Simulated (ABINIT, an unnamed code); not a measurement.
# How the form of the self-energy moves the gap of B2O3 (Cmc2_1), part 2 of 2

How much does the gap of B2O3 (Cmc2_1) depend on the approximation to the self-energy?

ABINIT 10.8.3; LDA and many-body steps on it, plane waves. Known limits of the many-body steps: not at the basis limit; coarse k mesh.

So far. Step 5 (G0W0, von der Linden-Horsch plasmon pole): Against G0W0 in ABINIT (3×3×2 mesh, 73 bands, screening to 114.3 eV, Godby-Needs plasmon pole), the gap moves by +0.106 eV. Step 6 (G0W0, Engel-Farid plasmon pole): Against G0W0 in ABINIT (3×3×2 mesh, 73 bands, screening to 114.3 eV, Godby-Needs plasmon pole), the gap moves by +0.017 eV.

## (7) One-shot Hartree-Fock

This step: one-shot Hartree-Fock on LDA, plane waves, norm-conserving pseudopotentials.

Input file run.abi:

```
acell 3*1.0 Angstrom
rprim 
  3.908652957500 -2.309224812200 0.000000000000
  3.908652957500 2.309224812200 0.000000000000
  0.000000000000 0.000000000000 4.133428500000
ntypat 2
znucl 5 8
natom 10
typat 1 1 1 1 2 2 2 2 2 2
xred 
  0.324448730000 0.005559930000 0.432205470000
  0.675551270000 0.994440070000 0.932205470000
  0.005559930000 0.324448730000 0.932205470000
  0.994440070000 0.675551270000 0.432205470000
  0.245118930000 0.754881070000 0.499814370000
  0.754881070000 0.245118930000 0.999814370000
  0.660523020000 0.921122190000 0.581586350000
  0.339476980000 0.078877810000 0.081586350000
  0.921122190000 0.660523020000 0.081586350000
  0.078877810000 0.339476980000 0.581586350000
pp_dirpath "pseudos"
pseudos "B.upf, O.upf"
ecut 36
ngkpt 3 3 2
nshiftk 1
shiftk 0 0 0
kptopt 1
chksymbreak 0
istwfk *1
occopt 1
irdwfk 1
optdriver 4
nband 28
gwcalctyp 5
ecutsigx 36
symsigma 1
nkptgw 2
kptgw 
  0.0000000000 0.0000000000 0.5000000000
  0.0000000000 0.0000000000 0.0000000000
bdgw 
  23 26
  23 26
ixc_sigma 40
fftgw 31
indata_prefix "in"
outdata_prefix "out"
tmpdata_prefix "tmp"
```

Launch:

```console
$ OMP_NUM_THREADS=1 mpirun -n 4 abinit run.abi > log
```

Numbers of over 12 decimals in the logs are rounded to 6 here.

What it wrote:

```text
.Version 10.8.3 of ABINIT. v10.8.2 released Aug 2026.

 Symmetries : space group Cm c 2_1 (# 36); Bravais oC (1-face-center ortho.)
[... echo of the input left out ...]
== DATASET  1 ==================================================================
-   mpi_nproc: 4, omp_nthreads: 1 (-1 if OMP is not activated)

--- !DatasetInfo
iteration_state: {dtset: 1, }
dimensions: {natom: 10, nkpt: 8, mband: 28, nsppol: 1, nspinor: 1, nspden: 1, mpw: 5220, }
cutoff_energies: {ecut:  36.0, pawecutdg:  -1.0, }
[...]
Band     E0 <VxcDFT>   SigX SigC(E0)      Z dSigC/dE  Sig(E)    E-E0       E
[...]
25  11.310 -12.945  -7.364   0.000   1.000   0.000  -7.364   5.581  16.891
       26  11.836 -13.185  -6.755   0.000   1.000   0.000  -6.755   6.430  18.266

== END DATASET(S) ==============================================================
================================================================================

 -outvars: echo values of variables after computation  --------
           etotal      0.0000000000E+00
            nband          28
             nkpt           8
          spgroup          36
 [... the other variables as echoed above ...]

 Calculation completed.
```

Numbers from this step:

```
quasiparticle gap on the points computed              : 20.01 eV
starting gap on the mesh                              : 8.480 eV
k of the valence top                                  : 0, 0, 0
k of the conduction bottom                            : 0, 0, 0
least direct quasiparticle gap on the computed points : 20.01 eV
```

Against G0W0 in ABINIT (3×3×2 mesh, 73 bands, screening to 114.3 eV, Godby-Needs plasmon pole), the gap moves by +8.702 eV.

## (8) Screening, 3×3×2 mesh, 73 bands, screening to 114.3 eV

This step: RPA screening on LDA, plane waves, norm-conserving pseudopotentials.

Edit run.abi of step 7 so:

```diff
@@ -31,16 +31,14 @@
 irdwfk 1
-optdriver 4
-nband 28
-gwcalctyp 5
-ecutsigx 36
-symsigma 1
-nkptgw 2
-kptgw 
-  0.0000000000 0.0000000000 0.5000000000
-  0.0000000000 0.0000000000 0.0000000000
-bdgw 
-  23 26
-  23 26
-ixc_sigma 40
-fftgw 31
+optdriver 3
+nband 73
+ecuteps 4.2
+inclvkb 2
+awtr 1
+symchi 1
+gwcalctyp 2
+nfreqre 16
+freqremax 40 eV
+nfreqim 8
+spmeth 1
+nomegasf 120
 indata_prefix "in"
```

What it wrote:

```text
.Version 10.8.3 of ABINIT. v10.8.2 released Aug 2026.

 Symmetries : space group Cm c 2_1 (# 36); Bravais oC (1-face-center ortho.)
[... echo of the input left out ...]
== DATASET  1 ==================================================================
-   mpi_nproc: 4, omp_nthreads: 1 (-1 if OMP is not activated)

--- !DatasetInfo
iteration_state: {dtset: 1, }
dimensions: {natom: 10, nkpt: 8, mband: 73, nsppol: 1, nspinor: 1, nspden: 1, mpw: 5220, }
cutoff_energies: {ecut:  36.0, pawecutdg:  -1.0, }
electrons: {nelect:   4.80000000E+01, charge:   0.00000000E+00, occopt:   1.00000000E+00, tsmear:   1.00000000E-02, }

 SCREENING: Calculation of the susceptibility and dielectric matrices

 Based on a program developped by R.W. Godby, V. Olevano, G. Onida, and L. Reining.
 Incorporated in ABINIT by V. Olevano, G.-M. Rignanese, and M. Torrent.
.Using double precision arithmetic ; gwpc =  8

[... cell and pseudopotentials left out ...]
--------------------------------------------------------------------------------

 ==== K-mesh for the wavefunctions ====
 Number of points in the irreducible wedge :     8
[... list of points left out ...]
 Together with  4 symmetry operations and time-reversal symmetry
 yields    18 points in the full Brillouin Zone.

 ==== Q-mesh for the screening function ====
 Number of points in the irreducible wedge :     8
[... list of points left out ...]
 Together with  4 symmetry operations and time-reversal symmetry
 yields    18 points in the full Brillouin Zone.

 setmesh: FFT mesh size selected  =    32x   32x   30
          total number of points  =        30720

 vcoul_init : cutoff-mode = AUXILIARY_FUNCTION
 q-points for optical limit:   1
     1)      0.000010    0.000020    0.000030

- screening: taking advantage of time-reversal symmetry
- Maximum band index for partially occupied states nbvw = 24
- Remaining bands to be divided among processors   nbcw = 49
- Number of bands treated by each node ~12

 Number of electrons calculated from density =   48.0000; Expected =   48.0000
 average of density, n =  0.095326
 r_s =    1.3580
 omega_plasma =   29.7825 [eV]

 calculating chi0 at frequencies [eV] :
  1    0.000000E+00    0.000000E+00
  2    2.666667E+00    0.000000E+00
  3    5.333333E+00    0.000000E+00
[...]
23    0.000000E+00    7.585083E+01
 24    0.000000E+00    1.067988E+02

--------------------------------------------------------------------------------
  q-point number  1        q = ( 0.000000, 0.000000, 0.000000) [r.l.u.]
--------------------------------------------------------------------------------
[... chi0 elements left out ...]
  [... further frequencies ...]

 No. of calculated frequencies >  15, stop printing
 For q-point:  0.000010 0.000020 0.000030
  dielectric constant =   2.9186
  dielectric constant without local fields =   3.0620

  Average fulfillment of the sum rule on Im[epsilon] for q-point    1 :     37.73  [%]
[... wings left out ...]
  q-point number  2        q = ( 0.333333, 0.000000, 0.000000) [r.l.u.]
--------------------------------------------------------------------------------
[... chi0 elements left out ...]
  [... further frequencies ...]

 No. of calculated frequencies >  15, stop printing
  Average fulfillment of the sum rule on Im[epsilon] for q-point    2 :     50.92  [%]

 [... 6 further q-points ...]
```

Numbers from this step:

```
ε∞ with local fields, on this mesh, along the program's q direction : 2.919
the same without local fields                                       : 3.062
plasma frequency                                                    : 29.78 eV
plane waves in the screening matrix                                 : 201
```

## (9) G0W0, contour deformation

This step: G0W0 on LDA, plane waves, norm-conserving pseudopotentials.

Edit run.abi of step 8 so:

```diff
@@ -31,14 +31,16 @@
 irdwfk 1
-optdriver 3
+optdriver 4
 nband 73
+gwcalctyp 2
+ecutsigx 36
+symsigma 1
+nkptgw 2
+kptgw 
+  0.0000000000 0.0000000000 0.5000000000
+  0.0000000000 0.0000000000 0.0000000000
+bdgw 
+  23 26
+  23 26
 ecuteps 4.2
-inclvkb 2
-awtr 1
-symchi 1
-gwcalctyp 2
-nfreqre 16
-freqremax 40 eV
-nfreqim 8
-spmeth 1
-nomegasf 120
+irdscr 1
 indata_prefix "in"
```

What it wrote:

```text
.Version 10.8.3 of ABINIT. v10.8.2 released Aug 2026.

 Symmetries : space group Cm c 2_1 (# 36); Bravais oC (1-face-center ortho.)
[... echo of the input left out ...]
== DATASET  1 ==================================================================
-   mpi_nproc: 4, omp_nthreads: 1 (-1 if OMP is not activated)

--- !DatasetInfo
iteration_state: {dtset: 1, }
dimensions: {natom: 10, nkpt: 8, mband: 73, nsppol: 1, nspinor: 1, nspden: 1, mpw: 5220, }
cutoff_energies: {ecut:  36.0, pawecutdg:  -1.0, }
[...]
Band     E0 <VxcDFT>   SigX SigC(E0)      Z dSigC/dE  Sig(E)    E-E0       E
[...]
26  11.836 -13.185  -6.755  -3.444   0.860  -0.162 -10.615   2.570  14.406
       26   0.000   0.000   0.000   0.000   0.000   0.000   0.000   0.000   0.000

== END DATASET(S) ==============================================================
================================================================================

 -outvars: echo values of variables after computation  --------
           etotal      0.0000000000E+00
            nband          73
             nkpt           8
          spgroup          36
 [... the other variables as echoed above ...]

 Calculation completed.
```

Numbers from this step:

```
G0W0 gap on the points computed              : 11.32 eV
starting gap on the mesh                     : 8.480 eV
k of the valence top                         : 0, 0, 0.5
k of the conduction bottom                   : 0, 0, 0
least direct G0W0 gap on the computed points : 11.54 eV
```

Against G0W0 in ABINIT (3×3×2 mesh, 73 bands, screening to 114.3 eV, Godby-Needs plasmon pole), the gap moves by +0.011 eV.

## (10) Side by side

```
                                     run   mesh  bands  screening cutoff (eV)  DFT gap (eV)  gap on the mesh (eV)  direct (eV)  ε∞ used
          G0W0, Godby-Needs plasmon pole  3×3×2     73                  114.3         8.480                11.305       11.530     2.92
G0W0, von der Linden-Horsch plasmon pole  3×3×2     73                  114.3         8.480                11.411       11.651     2.92
          G0W0, Engel-Farid plasmon pole  3×3×2     73                  114.3         8.480                11.322       11.553     2.92
                   one-shot Hartree-Fock  3×3×2      -                      -         8.480                20.007       20.007        -
               G0W0, contour deformation  3×3×2     73                  114.3         8.480                11.316       11.537     2.92
```

## (11) Outcome

- G0W0, Godby-Needs plasmon pole: 11.305 eV
- G0W0, von der Linden-Horsch plasmon pole: 11.411 eV
- G0W0, Engel-Farid plasmon pole: 11.322 eV
- one-shot Hartree-Fock: 20.007 eV
- G0W0, contour deformation: 11.316 eV
- known limits: not at the basis limit; coarse k mesh

G0W0, von der Linden-Horsch plasmon pole: +0.106 eV against G0W0, Godby-Needs plasmon pole. G0W0, Engel-Farid plasmon pole: +0.017 eV against G0W0, Godby-Needs plasmon pole. One-shot Hartree-Fock: +8.702 eV against G0W0, Godby-Needs plasmon pole. G0W0, contour deformation: +0.011 eV against G0W0, Godby-Needs plasmon pole. Bare exchange alone opens the gap to 20.01 eV; against G0W0, correlation takes back 8.70 eV. Bands and cutoff are finite, so the gap is not at the basis limit. The miss can reach some tenths of an eV and take either sign; the mesh is an error of its own. In the G0W0 runs levels were corrected at 2 k points alone, so a gap called «on the mesh» is the least over those, and an edge elsewhere would be missed. The 3×3×2 mesh is coarse for this cell, which bears on the long-range parts of exchange and screening.

[Paths, hosts, dates, memory and timing lines, banners, echoed tables and standing remarks are left out of the program output.]

[Logs are printed without paths, hosts, clocks, repeated set-up lines and the standing remarks that a program may print on its own settings, such as how far it seeks lower states.]

[Runs of the session that timed out or met a known fault of the program may be left out.]

[Hosts, paths, dates, database ids (printed as entryN), source tags and the programs' standing remarks are cut or masked in the printed files.]

[G0W0 gaps are taken among the corrected bands and points alone; a level outside them can change the order at an edge.]

[Where the unnamed code stands beside ABINIT at settings called matched, ABINIT's density can come from a denser mesh and the files from another edition; pairs whose starting gaps differed by over 0.03 eV were left out, so agreement reads better than it is.]
